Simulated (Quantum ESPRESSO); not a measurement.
# PbSe (Clausthalite): modes at Γ and the response to a field, part 4 of 4

Aim: the zone-centre modes of PbSe (Clausthalite).

Quantum ESPRESSO 7.5; DFT PBE, scalar-relativistic, plane waves, PseudoDojo norm-conserving pseudopotentials.

So far. Step 7 (Zone-centre analysis): The rule moves no optical mode by more than 0.2 cm⁻¹. Step 9 (The LO-TO splitting (1 0 0)): The field moves one mode, from 34 to 130 cm⁻¹; the others stay.

## Step 14: Ground state, volume × 1.03

File scf.in:

```
&CONTROL
  calculation = 'scf'
  prefix      = 'x'
  outdir      = './tmp'
  pseudo_dir  = './pseudo'
  tprnfor     = .true.
  tstress     = .true.
/
&SYSTEM
  ibrav       = 0
  nat         = 2
  ntyp        = 2
  ecutwfc     = 95.0
  occupations = 'fixed'
  nbnd        = 17
/
&ELECTRONS
  conv_thr         = 1.0d-12
  mixing_beta      = 0.7
  electron_maxstep = 100
/
ATOMIC_SPECIES
 Pb    207.2000  Pb.upf
 Se     78.9710  Se.upf
CELL_PARAMETERS angstrom
    -3.139450818    0.000000000    3.139450818
     0.000000000    3.139450818    3.139450818
    -3.139450818    3.139450818    0.000000000
ATOMIC_POSITIONS crystal
 Pb     0.000000000   0.000000000   0.000000000
 Se     0.500000000   0.500000000   0.500000000
K_POINTS automatic
 12 12 12 0 0 0
```

Launch:

```console
> OMP_NUM_THREADS=1 mpirun -n 8 pw.x -nk 8 -in scf.in > scf.out
```

The program printed:

```text
[banners, grids, parts of the stress and lines that vanish by symmetry left out]
[banner, memory and clock lines left out]
Program PWSCF v.7.5

[...]
kinetic-energy cutoff     =      95.0000  Ry
     charge density cutoff     =     380.0000  Ry
     scf convergence threshold =      1.0E-12
[...]
Exchange-correlation= PBE
                           (   1   4   3   4   0   0   0)
[...]
48 Sym. Ops., with inversion, found
[...]
number of k points=    72
[...]
End of self-consistent calculation
[...]
highest occupied, lowest unoccupied level (ev):     8.2114    8.7329
!    total energy              =    -383.32021891 Ry
[...]
convergence has been achieved in  14 iterations
[...]
atom    1 type  1   force =     0.00000000    0.00000000    0.00000000
     atom    2 type  2   force =     0.00000000    0.00000000    0.00000000
     Total force =     0.000000     Total SCF correction =     0.000000
[...]
total   stress  (Ry/bohr**3)                   (kbar)     P=      -12.91
[...]
XML data file, charge density, pseudopotentials, collected wavefunctions
```

The job ended after 35 s (8 MPI ranks of Arm Neoverse V1, shared host).

This step gave:

| Quantity | Value |
| --- | --- |
| volume per atom | 30.94 Å³ |
| pressure | -1.291 GPa |
| gap on the k-mesh | 0.5215 eV |

## Step 15: Zone-centre response, volume × 1.03

It starts from a fresh copy of the ground state of step 14.

File ph.in:

```
phonons
&INPUTPH
  prefix = 'x'
  outdir = './tmp'
  fildyn = 's.dyn'
  tr2_ph = 1.0d-18
  epsil  = .true.
/
0.000000000000 0.000000000000 0.000000000000
```

Launch:

```console
> OMP_NUM_THREADS=1 mpirun -n 8 ph.x -nk 8 -in ph.in > ph.out
```

The program printed:

```text
[banners, grids, parts of the stress and lines that vanish by symmetry left out]
[banner, memory and clock lines left out]
Program PHONON v.7.5

     ./tmp/x.save/

     IMPORTANT: XC functional enforced from input :
     Exchange-correlation= PBE
                           (   1   4   3   4   0   0   0)
     Any further DFT definition will be discarded
     Please, verify this is what you really want

     G-vector sticks info

     Reading collected, re-writing distributed wavefunctions in ./tmp/

     Number and degeneracy of irreps per q-point
       N         xq(1)         xq(2)         xq(3)   N irreps
       1   0.000000000   0.000000000   0.000000000       2
        3   3

     Calculation of q =    0.0000000   0.0000000   0.0000000

     phonons

     bravais-lattice index     =            0
     lattice parameter (alat)  =       8.3901  a.u.
     unit-cell volume          =     417.6261 (a.u.)^3
     number of atoms/cell      =            2
     number of atomic types    =            2
     kinetic-energy cut-off    =      95.0000  Ry
     charge density cut-off    =     380.0000  Ry
     convergence threshold     =      1.0E-18
     beta                      =       0.7000
     number of iterations used =            4
     Exchange-correlation= PBE
                           (   1   4   3   4   0   0   0)

     celldm(1)=    8.39011  celldm(2)=    0.00000  celldm(3)=    0.00000
     celldm(4)=    0.00000  celldm(5)=    0.00000  celldm(6)=    0.00000

     crystal axes: (cart. coord. in units of alat)
               a(1) = ( -0.7071  0.0000  0.7071 )
               a(2) = (  0.0000  0.7071  0.7071 )
               a(3) = ( -0.7071  0.7071  0.0000 )

     reciprocal axes: (cart. coord. in units 2 pi/alat)
               b(1) = ( -0.7071 -0.7071  0.7071 )
               b(2) = (  0.7071  0.7071  0.7071 )
               b(3) = ( -0.7071  0.7071 -0.7071 )

     Atoms inside the unit cell:

     Cartesian axes

     site n.  atom      mass           positions (alat units)
        1  Pb    207.2000   tau(    1) = (    0.00000    0.00000    0.00000  )
        2  Se     78.9710   tau(    2) = (   -0.70711    0.70711    0.70711  )

     Computing dynamical matrix for
                    q = (   0.0000000   0.0000000   0.0000000 )

     49 Sym.Ops. (with q -> -q+G )

     G cutoff =  677.5775  (  52201 G-vectors)     FFT grid: ( 54, 54, 54)
     number of k points=    72
                       cart. coord. in units 2pi/alat
        k(    1) = (   0.0000000   0.0000000   0.0000000), wk =   0.0011574
        k(    2) = (  -0.0589256   0.0589256  -0.0589256), wk =   0.0092593
        k(    3) = (  -0.1178511   0.1178511  -0.1178511), wk =   0.0092593
        [... further k-points left out ...]

     PseudoPot. # 1 for Pb read from file:
     ./pseudo/Pb.upf
     Pseudo is Norm-conserving + core correction, Zval = 14.0

     PseudoPot. # 2 for Se read from file:
     ./pseudo/Se.upf
     Pseudo is Norm-conserving + core correction, Zval = 16.0

     Mode symmetry, O_h (m-3m)  point group:

     Electric field:
     Dielectric constant
     Born effective charges as d Force / d E

     Atomic displacements:
     There are    2 irreducible representations

     Representation     1      3 modes -  To be done

     Representation     2      3 modes -  To be done

     Alpha used in Ewald sum =   2.8000

     Electric Fields Calculation
```

Run time: 67 s. Hardware: 8 MPI ranks.

The run was cut off at its time limit.

## Step 16: Self-consistent run for the response, volume × 1.06

scf.in, as its differences from that of step 14:

```diff
@@ -25,5 +25,5 @@
 CELL_PARAMETERS angstrom
-    -3.139450818    0.000000000    3.139450818
-     0.000000000    3.139450818    3.139450818
-    -3.139450818    3.139450818    0.000000000
+    -3.169639697    0.000000000    3.169639697
+     0.000000000    3.169639697    3.169639697
+    -3.169639697    3.169639697    0.000000000
 ATOMIC_POSITIONS crystal
```

Launch:

```console
> OMP_NUM_THREADS=1 mpirun -n 8 pw.x -nk 8 -in scf.in > scf.out
```

The program printed:

```text
[banners, grids, parts of the stress and lines that vanish by symmetry left out]
[banner, memory and clock lines left out]
Program PWSCF v.7.5

[...]
kinetic-energy cutoff     =      95.0000  Ry
     charge density cutoff     =     380.0000  Ry
     scf convergence threshold =      1.0E-12
[...]
Exchange-correlation= PBE
                           (   1   4   3   4   0   0   0)
[...]
48 Sym. Ops., with inversion, found
[...]
number of k points=    72
[...]
iteration # 10     ecut=    95.00 Ry     beta= 0.70
     Davidson diagonalization with overlap

[key lines of the parts left out:]
total energy              =    -383.31868673 Ry
```

Wall time 25 s (8 MPI ranks).

The estimated accuracy by cycle runs 1e+00, 1e+00, 5e-03, ..., 3e-06, 3e-07, 3e-07 eV.

The run was cut off at its time limit.

## Step 17: Summary of results

```json
{
  "space group after relaxation": "Fm-3m",
  "volume per atom": "30.0 Å³",
  "gap on the k-mesh": "0.441 eV",
  "highest optical zone-centre mode (no LO-TO term)": "34.5 cm⁻¹",
  "highest mode moved by the LO-TO term (probably not converged in the k mesh)": "130.0 cm⁻¹",
  "mean high-frequency dielectric constant (probably not converged in the k mesh)": "20.4",
  "largest Born charge in size (third of the trace) (probably not converged in the k mesh)": "4.73 e",
  "mean static dielectric constant (probably not converged in the k mesh)": "290.3",
  "imaginary optical modes at the zone centre (no q mesh in this session)": "none"
}
```

In words: At the PBE level the optical modes of PbSe (Clausthalite) at the zone centre (no LO-TO term) lie at 34 cm⁻¹. Along the directions run, the highest mode that the macroscopic field moves lies at 130 cm⁻¹. Lattice motion raises the mean dielectric constant from 20.39 to 290.3. ε∞, the Born charges and what follows from them are probably not converged in the k mesh. The Lyddane-Sachs-Teller relation holds: (ωLO/ωTO)² is 14.24 and ε₀/ε∞ is 14.24. These are harmonic frequencies at zero temperature: anharmonic shifts and linewidths and thermal expansion are left out. Spin-orbit coupling is left out, which can matter for the heavy elements here.

[Host names and launcher messages were left out of these logs when they were recorded.]

[Logs are printed without paths, hosts, clocks, repeated set-up lines and the standing remarks that a program may print on its own settings, such as how far it seeks lower states.]

[Hosts, paths, dates, database ids (printed as entryN), source tags and the programs' standing remarks are cut or masked in the printed files.]
